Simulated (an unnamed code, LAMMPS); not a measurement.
# A ladder of settings on liquid hydrogen fluoride at 273 K (184 atoms)

One fixed geometry of liquid hydrogen fluoride at 273 K (184 atoms) is solved on a ladder of settings. A setting counts as converged where the r.m.s. difference of forces stays under 1 % of the r.m.s. force.

Method: Kohn-Sham DFT, PBE, PAW (set soft_2), plane waves, in the unnamed code.

**Experiments to compare with.** Intramolecular bond length from neutron diffraction on liquid DF at 293 K by Deraman et al. (1985), quoted for comparison with the model (as quoted in “Towards an effective potential for the monomer, dimer, hexamer, solid   and liquid forms of hydrogen fluoride”, 1999, arxiv:cond-mat/9903051): nearest F–H distance 0.958 Å at 293 K; nearest F–F distance 2.56 Å at 293 K.

## Step 1: The starting structure

The cell holds 184 atoms: 92 F and 92 H. Cell: a = 14.503 Å, b = 14.503 Å, c = 14.503 Å, α = 90.0°, β = 90.0°, γ = 90.0°. 92 hydrogen fluoride placed at random, at 1 g/cm³; overlaps pushed apart, then 10 ps at 373 K with a harmonic two-site HF with charges of 0.5 e and a 12-6 site on F. Snapshot after 20 ps at 273 K and fixed volume. The starting density is a measured one.

Before any run, some limits are plain. The starting topology of bonds comes from the classical model, and needn't be the one that DFT or experiment would give. The Brillouin zone is sampled at Γ only, in a cell whose shortest periodic width is 15 Å.

## Step 2: The classical run that made the cell

A classical potential makes the cell.

This step: classical MD, a harmonic two-site HF with charges of 0.5 e and a 12-6 site on F (LAMMPS 22 Jul 2025 - Update 4).

Input file in.lmp:

```
# liquid hydrogen fluoride
units real
atom_style full
boundary p p p
bond_style harmonic
angle_style harmonic
dihedral_style opls
improper_style harmonic
special_bonds lj 0 0 0.5 coul 0 0 0.75
read_data data.lmp
neigh_modify delay 0 every 1 check yes one 4000
comm_modify cutoff 12.0
timestep 0.5
thermo_style custom step time temp pe press density
thermo_modify norm yes
# push overlapping molecules apart
pair_style soft 2.6
pair_coeff * * 0.0
variable a equal ramp(1,60)
fix ad all adapt 1 pair soft a * * v_a
velocity all create 373 548141 mom yes dist gaussian
fix lim all nve/limit 0.03
fix lan all langevin 373 373 50 548142 zero yes
thermo 1000
run 3000 post no
unfix ad
pair_style lj/cut/coul/long 9.0
pair_modify mix arithmetic tail yes
pair_coeff 1 1 0.1200 2.8300   # F
pair_coeff 2 2 0.0000 1.0000   # H
kspace_style pppm 1.0e-4
thermo 100
minimize 1e-5 1e-3 300 3000
reset_timestep 0
# [... 14 lines left out ...]
compute msd all msd com yes
thermo 5000
fix md all nvt temp 273 273 100
run 20000 post no
print "== T273: mean square displacement over the hold $(c_msd[4]:%.2f) A^2"
unfix md
uncompute msd
write_dump all custom T273.dump id type xs ys zs modify sort id
```

Started as:

```bash
lmp -in in.lmp -log none -nocite
```

Numbers of over 12 decimals in the logs are rounded to 6 here.

Log:

```text
LAMMPS (22 Jul 2025 - Update 4)
Reading data file ...
  orthogonal box = (0 0 0) to (14.50261 14.50261 14.50261)
  184 atoms
  orthogonal box = (0 0 0) to (14.50261 14.50261 14.50261)
  92 bonds
   Step          Time           Temp          PotEng         Press         Density
         0   0              373            0.18243488    -11722.822      1.0019991
      1000   500            394.52701      0.31955884     6945.7891      1.0019991
      2000   1000           368.29683      0.28218334     8071.3421      1.0019991
      3000   1500           382.9231       0.3336587      15449.839      1.0019991
Loop for 3000 steps with 184 atoms
PPPM initialization ...
  G vector (1/distance) = 0.28926516
  grid = 8 8 8
  estimated relative force accuracy = 6.5935289e-05
   Step          Time           Temp          PotEng         Press         Density
      3000   1500           382.9231       0.17940002     11731.65       1.0019991
      3100   1550           382.9231      -5.6850867      1678.732       1.0019991
      3200   1600           382.9231      -6.2547153      2439.127       1.0019991
      3279   1639.5         382.9231      -6.3617554      2661.0906      1.0019991
Loop for 279 steps with 184 atoms
Minimization stats:
  Stopping criterion = energy tolerance
  Energy initial, next-to-last, final =
     0.179400016009448  -6.36169834312941  -6.36175539261655
  Force two-norm initial, final = 453.00733 4.3572621
  Iterations, force evaluations = 279 517
   Step          Time           Temp          PotEng         Press         Density
         0   0              373           -6.3617554      2579.9708      1.0019991
      1000   500            412.80822     -5.2890947      4093.2688      1.0019991
      2000   1000           342.91007     -5.3066387      2011.738       1.0019991
Loop for 2000 steps with 184 atoms
   Step          Time           Temp          PotEng         Press         Density
      2000   1000           342.91007     -5.3066387      2011.738       1.0019991
[... 5 lines left out ...]
Loop for 10000 steps with 184 atoms
   Step          Time           Temp          PotEng         Press         Density
[... 4 lines left out ...]
Loop for 5000 steps with 184 atoms
   Step          Time           Temp          PotEng         Press         Density
[... 2 lines left out ...]
     25000   24000          306.26612     -5.966786       1772.4815      1.0019991
     30000   29000          281.99126     -6.0078185     -3914.189       1.0019991
     35000   34000          259.94844     -5.9246241      596.59341      1.0019991
     37000   36000          264.9628      -5.9938648     -2946.9974      1.0019991
Loop for 20000 steps with 184 atoms
== T273: mean square displacement over the hold 29.53 A^2
```

The input also reads data.lmp (atoms, bonds and types; not printed here).

## Step 3: Plane-wave single point

This run is the reference for what follows, at a cutoff of 420 eV.

Input file input.yaml:

```yaml
crystal:
  lattice:
    - [14.50261, 0.0, 0.0]
    - [0.0, 14.50261, 0.0]
    - [0.0, 0.0, 14.50261]
  atoms:
    - { symbol: F, position: [0.80127, 0.00017, 0.12631] }
    - { symbol: H, position: [0.8459, 0.96103, 0.15665] }
    - { symbol: F, position: [0.84768, 0.3987, 0.84057] }
    - { symbol: H, position: [0.79385, 0.38779, 0.80546] }
    - { symbol: F, position: [0.87646, 0.2871, 0.11894] }
    - { symbol: H, position: [0.85006, 0.26457, 0.06308] }
    - { symbol: F, position: [0.20951, 0.37896, 0.46979] }
    - { symbol: H, position: [0.17396, 0.40965, 0.51912] }
    - { symbol: F, position: [0.8346, 0.53189, 0.61363] }
    - { symbol: H, position: [0.77714, 0.5389, 0.64652] }
    - { symbol: F, position: [0.14712, 0.77547, 0.37517] }
    - { symbol: H, position: [0.11824, 0.7789, 0.31734] }
    - { symbol: F, position: [0.17801, 0.40374, 0.21374] }
    - { symbol: H, position: [0.20585, 0.4539, 0.17805] }
    - { symbol: F, position: [0.41687, 0.98626, 0.12708] }
    - { symbol: H, position: [0.3982, 0.92723, 0.14531] }
    - { symbol: F, position: [0.71026, 0.56919, 0.69546] }
    - { symbol: H, position: [0.65099, 0.56653, 0.72527] }
    - { symbol: F, position: [0.55135, 0.37363, 0.74601] }
    - { symbol: H, position: [0.49713, 0.34324, 0.77282] }
    - { symbol: F, position: [0.28552, 0.19188, 0.09561] }
    - { symbol: H, position: [0.28339, 0.16601, 0.15643] }
    - { symbol: F, position: [0.31504, 0.85102, 0.60784] }
    - { symbol: H, position: [0.36042, 0.84609, 0.65254] }
    - { symbol: F, position: [0.53324, 0.76089, 0.09123] }
    - { symbol: H, position: [0.52491, 0.7157, 0.13837] }
    - { symbol: F, position: [0.03166, 0.96703, 0.29759] }
    - { symbol: H, position: [0.04727, 0.03085, 0.30193] }
    - { symbol: F, position: [0.99573, 0.4923, 0.65101] }
    - { symbol: H, position: [0.931, 0.51438, 0.64153] }
    - { symbol: F, position: [0.60373, 0.14511, 0.74122] }
    - { symbol: H, position: [0.60271, 0.09687, 0.78965] }
    [... 146 atom lines left out ...]
    - { symbol: F, position: [0.85386, 0.16207, 0.83011] }
    - { symbol: H, position: [0.86922, 0.11324, 0.786] }
    - { symbol: F, position: [0.19785, 0.49793, 0.80846] }
    - { symbol: H, position: [0.2126, 0.43627, 0.78434] }
    - { symbol: F, position: [0.09647, 0.56555, 0.3513] }
    - { symbol: H, position: [0.04284, 0.55153, 0.31666] }
kpoints:
  mp_grid: { grid: [1, 1, 1] }
hamiltonian:
  xc: pbe
scf:
  occupations: { method: gaussian, width: 0.05 }
output:
  forces: true
  stress: true
  populations: true
  dos:
    method: { smearing: { sigma: 0.1 } }
    de: 0.1
    projected: { site_lists: { F: [F], H: [H] } }
  eigenvalues: true
  write_density: true
  write_potential: true
  volumetric_format: npy
```

Started as:

```bash
dft run input.yaml --threads 16 --pin off --max-ram 31232MiB --backend cpu --events-out ev --progress --plain --runs-dir out
```

Log:

```text
Engine: dft, aarch64-unknown-linux-gnu
Pseudopotentials: kind: paw
Pseudopotential: F, paw, valence charge 7, recommended cutoff 420 eV (normal), F.paw
Pseudopotential: H, paw, valence charge 1, recommended cutoff 420 eV (normal), H.paw
[... 5 lines on functional and potentials left out ...]
Crystal: 184 atoms, lattice volume = 3050.272 Å³
Basis set: ecut = 420 eV, 59757 PW (Γ), exchange–correlation on 200×200×200 points (8 copies of the dense FFT grid, shifted against one another)
Bands: 552, of which v1, the nominal top of the filled ones, is band 368 counted from 1 (367 counted from 0)
Symmetry: 1 space group operations
Space group: P1 (ITA 1), of the structure as read, at distance tolerance 1.5e-4 Å
k-points: 1
[... 5 lines on functional and potentials left out ...]
Initial density: superposition of atomic densities (neutral atoms: chi_scale 0, normalization atom), corrected by the library's trained network
Initial wavefunctions: pseudopotential atomic-orbital guess
Functional: x = pbe(κ = 0.804, μ = 0.219515), c = pbe(β = 0.066725)
SCF iter   1: F=—  HF=-75848.104117 eV  |F-HF|=—  |Δ(HF+E_count)|=         —  Δρ=3.98e-3  dr2=4.18e-1  ethr=1.77e-3  ⟨swp⟩=6.0  Hψ=2294  notcnv=0  defer=101
preconditioner: auto → Resta (q_TF=auto, 2.153 Å⁻¹)  ε∞=1.9  [insulator: Δε(μ)=7.278 eV  Ē_g=19.682 eV  σ=0.050 eV  W_gap=1.00  n_scr=484 (ndim 8)  ℏωp=18.2 eV  f_vac=0.504  D(μ)=0.00/eV (n_scr^D=0)  ε∞_Penn≈1.9]
SCF iter   2: F=—  HF=-75847.965898 eV  |F-HF|=—  |Δ(HF+E_count)|=   1.38e-1  Δρ=1.71e-3  dr2=9.10e-2  ethr=5.68e-5  ⟨swp⟩=2.0  Hψ=872  notcnv=0  defer=177
SCF iter   3: F=—  HF=-75847.960764 eV  |F-HF|=—  |Δ(HF+E_count)|=   5.13e-3  Δρ=6.53e-4  dr2=1.85e-2  ethr=1.24e-5  ⟨swp⟩=2.0  Hψ=658  notcnv=0  defer=177
SCF iter   4: F=—  HF=-75847.957403 eV  |F-HF|=—  |Δ(HF+E_count)|=   3.36e-3  Δρ=2.30e-4  dr2=1.69e-3  ethr=2.52e-6  ⟨swp⟩=2.0  Hψ=672  notcnv=0  defer=177
SCF iter   5: F=—  HF=-75847.957206 eV  |F-HF|=—  |Δ(HF+E_count)|=   1.96e-4  Δρ=1.21e-4  dr2=2.98e-4  ethr=2.30e-7  ⟨swp⟩=2.0  Hψ=715  notcnv=0  defer=177
SCF iter   6: F=—  HF=-75847.957279 eV  |F-HF|=—  |Δ(HF+E_count)|=   7.23e-5  Δρ=3.84e-5  dr2=3.16e-5  ethr=4.05e-8  ⟨swp⟩=3.0  Hψ=738  notcnv=0  defer=177
SCF iter   7: F=—  HF=-75847.952668 eV  |F-HF|=—  |Δ(HF+E_count)|=   4.61e-3  Δρ=1.08e-5  dr2=3.08e-6  ethr=4.30e-9  ⟨swp⟩=2.0  Hψ=913  notcnv=0  defer=177
SCF iter   8: F=—  HF=-75847.952676 eV  |F-HF|=—  |Δ(HF+E_count)|=   8.33e-6  Δρ=5.11e-6  dr2=5.28e-7  ethr=4.19e-10  ⟨swp⟩=3.0  Hψ=744  notcnv=0  defer=177
SCF iter   9: F=-75847.952678 eV  HF=-75847.952678 eV  |F-HF|=4.13e-7  |Δ(HF+E_count)|=   1.45e-6  Δρ=1.65e-6  dr2=6.83e-8  ethr=1.36e-11  ⟨swp⟩=20.0  Hψ=5445  notcnv=0
SCF 1 converged in 9 iterations: F = -75847.952678 eV  dr2 = 6.83e-8
  greatest PAW one-centre occupation: 0.931 electrons in one spin orbital (limit 2), on the F atom at site 26 (counted from 0), in its partial waves of l = 0
WARN: The output density's exchange-correlation potential varies sharply where the density is thin. Do not read a vacuum level from v_tot or v_xc, or from such a field of the output density. On a cell that repeats whose density bears no net charge and no dipole along the vacuum's axis use v_es (v_loc + v_h of the components); [...]
SCF converged after 9 iterations
Free energy (F): -75847.952678 eV
Harris-Foulkes:  -75847.952678 eV  (|F-HF|=4.13e-7)
Internal energy: -75847.952678 eV  (E = F + TS)
E sigma→0 (E₀):  -75847.952678 eV
Fermi energy:    -2.332330 eV
--- Per-component energies (eV) ---
  E_band       = -9702.643033
  E_kinetic    = 20214.406140
  E_local      = -101877.605754  (includes V_loc(G=0)·N_el)
  E_nonlocal   = 6937.030631
  E_hartree    = 40795.667377
  E_xc         = -8092.330308
  E_vxc        = -10379.249577  (∫ρ·V_xc dr)
  E_paw        = -18541.409985  (= ΣΔE_a)
  E_vpaw       = -6188.624176  (= ΣTr[D̂ρ^β])
  E_aug_tail   = 0.096742  (compensation charges beyond the density's cutoff)
  E_ewald      = -15283.807522
  E_smearing   = -0.000000  (= −TS)
  E_closure    = -0.000000  (closes the sum)
  Σ components = -75847.952678   (vs F -75847.952678, Δ=0.00e0)
--- Forces (eV/Å), atoms counted from 1 ---
  atom   1  F     -1.38073780     1.11899112    -1.01026629
  atom   2  H      0.64428547    -0.14620287     0.39673162
  atom   3  F      1.39611394    -0.19235503    -0.03578206
  atom   4  H     -1.04582899     0.02985710    -0.21280829
  atom   5  F      0.16578985     1.19156876    -0.78143181
  atom   6  H     -0.25279041    -0.51080607    -0.64869355
  atom   7  F     -0.33438645    -0.10699170    -0.54871881
  atom   8  H      0.14750289    -0.13734615    -0.06318480
  atom   9  F      1.75133992    -0.44127879    -1.10755507
  atom  10  H     -0.16650777    -0.00457227     0.34045243
  atom  11  F     -0.08181552     0.45948334     1.52956948
  atom  12  H     -0.65489282    -0.30442882    -1.92053548
  atom  13  F     -0.28777647    -0.17277004     0.62463518
  atom  14  H      0.20722134     0.04625806    -0.68940137
[...]
atom 183  F      1.60729637     0.61323590     1.37966184
  atom 184  H     -0.60818642    -0.41316315    -0.53540128
  max |Σ_I F_I| component: 4.19e-5 eV/Å
--- Stress (GPa, compression-positive) ---
        3.319476      -0.195470       0.251908
       -0.195470       2.668312      -0.340741
        0.251908      -0.340741       3.537171
  P = ⅓ Tr σ = 3.1750 GPa (31.750 kbar)
--- Band table (eV) ---
  k-point 0: bands = ["-28.5292", "-28.4861", "-28.4619", "-28.4243", [... 536 levels ...], "8.9743", "8.9946", "9.0327", "9.0569", "9.0793", "9.1068", "9.1384", "9.1559", "9.1718", "9.2082", "9.2224", "9.2403"]
--- Löwdin populations: 184 sites ---
  site symbol       q [e]
     0      F      7.4488
     1      H      0.5108
     2      F      7.4216
[...]
183      H      0.5049
  spilling = 0.006742 (of n_electrons = 736.000000)
```

The job ended after 36 s (16 threads of Arm Neoverse N1, shared host; peak memory 4.4 GiB; 8.7 min of CPU time).

The program notes that the exchange-correlation potential is rough where the density is thin.

Numbers from this run:

| Item | Value |
| --- | --- |
| free energy | -75847.9527 eV |
| free energy per atom | -412.2171 eV/atom |
| SCF cycles | 9 |
| pressure | 3.175 GPa |
| r.m.s. force component | 0.686 eV/Å |
| longest force | 3.043 eV/Å |
| Fermi energy | -2.332 eV |
| gap (highest filled to lowest empty level) | 7.152 eV |
| spilling of the projection | 0.006742 |

The r.m.s. force component of 0.69 eV/Å and the pressure of 3.2 GPa set the scale for the differences below.

## Step 4: Support functions high

With localised support functions most steps grow linearly with size, though the diagonalisation grows faster unless the density matrix is cut; this run measures error and cost at this size. Besides, the program derives a nominal cutoff of 795 eV for this run, against the reference's 420.

This step: Kohn-Sham DFT, PBE, PAW (set soft_2), localised support functions (high) (unnamed code).

input.yaml, the sections that differ from step 3:

```yaml
scf:
  occupations: { method: gaussian, width: 0.05 }
  eigensolver: { kind: { support_functions: { accuracy: high } } }
  mixing: { beta: 0.4 }
  max_iter: 150
output:
  forces: true
  stress: true
  populations: true
  dos:
    method: { smearing: { sigma: 0.15 } }
    de: 0.1
    projected: { site_lists: { F: [F], H: [H] } }
  eigenvalues: true
# crystal, kpoints, hamiltonian: as in step 3
```

Log:

```text
Warning: scf.eigensolver.kind.support_functions: disabling space-group detection — the functions' gradient is summed over unrotated k-points, so no spatial operation reduces the k-mesh or symmetrises the density; time reversal is kept, so that k and −k are solved as one point where they differ and the mesh holds both, and exact exchange and, on two spinor components, a DFT+U term hold to it where the run has them: [...]
Warning: basis.ecutwfc = 795 eV, auto-derived: no grid that the accuracy of the support functions lays serves the files at the lower one that their records recommend; a deck with other species or settings can derive another value
settings of this run that can trade accuracy for cost: scf.eigensolver.kind.support_functions [...]
[...]
Crystal: 184 atoms, lattice volume = 3050.272 Å³
Basis set: ecut = 795 eV, 155331 PW (Γ), exchange–correlation on 360×360×360 points (8 copies of the dense FFT grid, shifted against one another)
Bands: 442, of which v1, the nominal top of the filled ones, is band 368 counted from 1 (367 counted from 0)
Symmetry: 1 space group operations
k-points: 1
[...]
SCF iter   1: F=—  HF=-75821.905311 eV  |F-HF|=—  |Δ(HF+E_count)|=         —  Δρ=7.26e-2  dr2=8.36e1  ethr=1.00e-1
[...]
SCF iter  19: F=—  HF=-75849.299542 eV  |F-HF|=—  |Δ(HF+E_count)|=   1.94e-4  Δρ=2.36e-6  dr2=1.23e-7  ethr=6.43e-12  κ⁻¹=6.2e-3(r=2)
SCF iter  20: F=-75849.299709 eV  HF=-75849.299709 eV  |F-HF|=6.04e-9  |Δ(HF+E_count)|=   1.66e-4  Δρ=5.52e-7  dr2=1.10e-8  ethr=6.43e-12
SCF 1 converged in 20 iterations: F = -75849.303191 eV  dr2 = 1.10e-8
[...]
output.dos: on the support functions the solved levels are converged up to 7.259 eV from the Fermi level, so that the curves end at 6.456 eV, below the run's highest bands: a larger scf.n_extra_bands or scf.max_iter (beside forces or a stress its default or more) can extend them
SCF converged after 20 iterations
Stability not checked: this state was not tested for a lower state beside it, because the mixer in use, unlike msr1, does not test its closes by its own steps (another_mixer; see scf.mixing.algorithm and scf.lower_state_search)
Free energy (F): -75849.303191 eV
[...]
Internal energy: -75849.303191 eV  (E = F + TS)
E sigma→0 (E₀):  -75849.303191 eV
Fermi energy:    -2.332633 eV
[...]
Σ components = -75849.303191   (vs F -75849.303191, Δ=0.00e0)
--- Forces (eV/Å), atoms counted from 1 ---
  atom   1  F     -1.36010400     1.10108026    -0.99543638
  atom   2  H      0.62814706    -0.13046645     0.38642653
  atom   3  F      1.36814939    -0.19816040    -0.05458234
  atom   4  H     -1.01738042     0.03617705    -0.19375984
[...]
atom 184  H     -0.58314583    -0.40692105    -0.51892538
  max |Σ_I F_I| component: 1.70e-3 eV/Å
--- Stress (GPa, compression-positive) ---
        3.266675      -0.191326       0.247917
       -0.191326       2.624244      -0.331059
        0.247917      -0.331059       3.480850
  P = ⅓ Tr σ = 3.1239 GPa (31.239 kbar)
--- Band table (eV) ---
[...]
--- Löwdin populations: 184 sites ---
  site symbol       q [e]
     0      F      7.4481
     1      H      0.5112
     2      F      7.4208
[...]
183      H      0.5054
  spilling = 0.006775 (of n_electrons = 736.000000)
[...]
```

Run time: 14 min. Hardware: 16 threads; peak memory 29 GiB; 3.7 h of CPU time.

The program notes that the band table was not solved further than the SCF left it, no search for missed states was made and it switched symmetry off.

Keys that differ from the reference: support_functions.accuracy = "high", scf.max_iter = 150 and scf.mixing.beta = 0.4.

Forces differ from the reference by 16 meV/Å r.m.s., 2.3 % of their size, over a tolerance of 1 %; the energy by -7.3 meV/atom and the pressure by -0.051 GPa. It took 14 min and 20 cycles; the reference's time can't be set against it, since the two runs asked for unlike analyses. The two runs also began from different starting densities, which bears on cycles and time.

[end of part 1 of 4]

[Logs are printed without paths, hosts, clocks, repeated set-up lines and the standing remarks that a program may print on its own settings, such as how far it seeks lower states.]

[Hosts, paths, dates, database ids (printed as entryN), source tags and the programs' standing remarks are cut or masked in the printed files.]
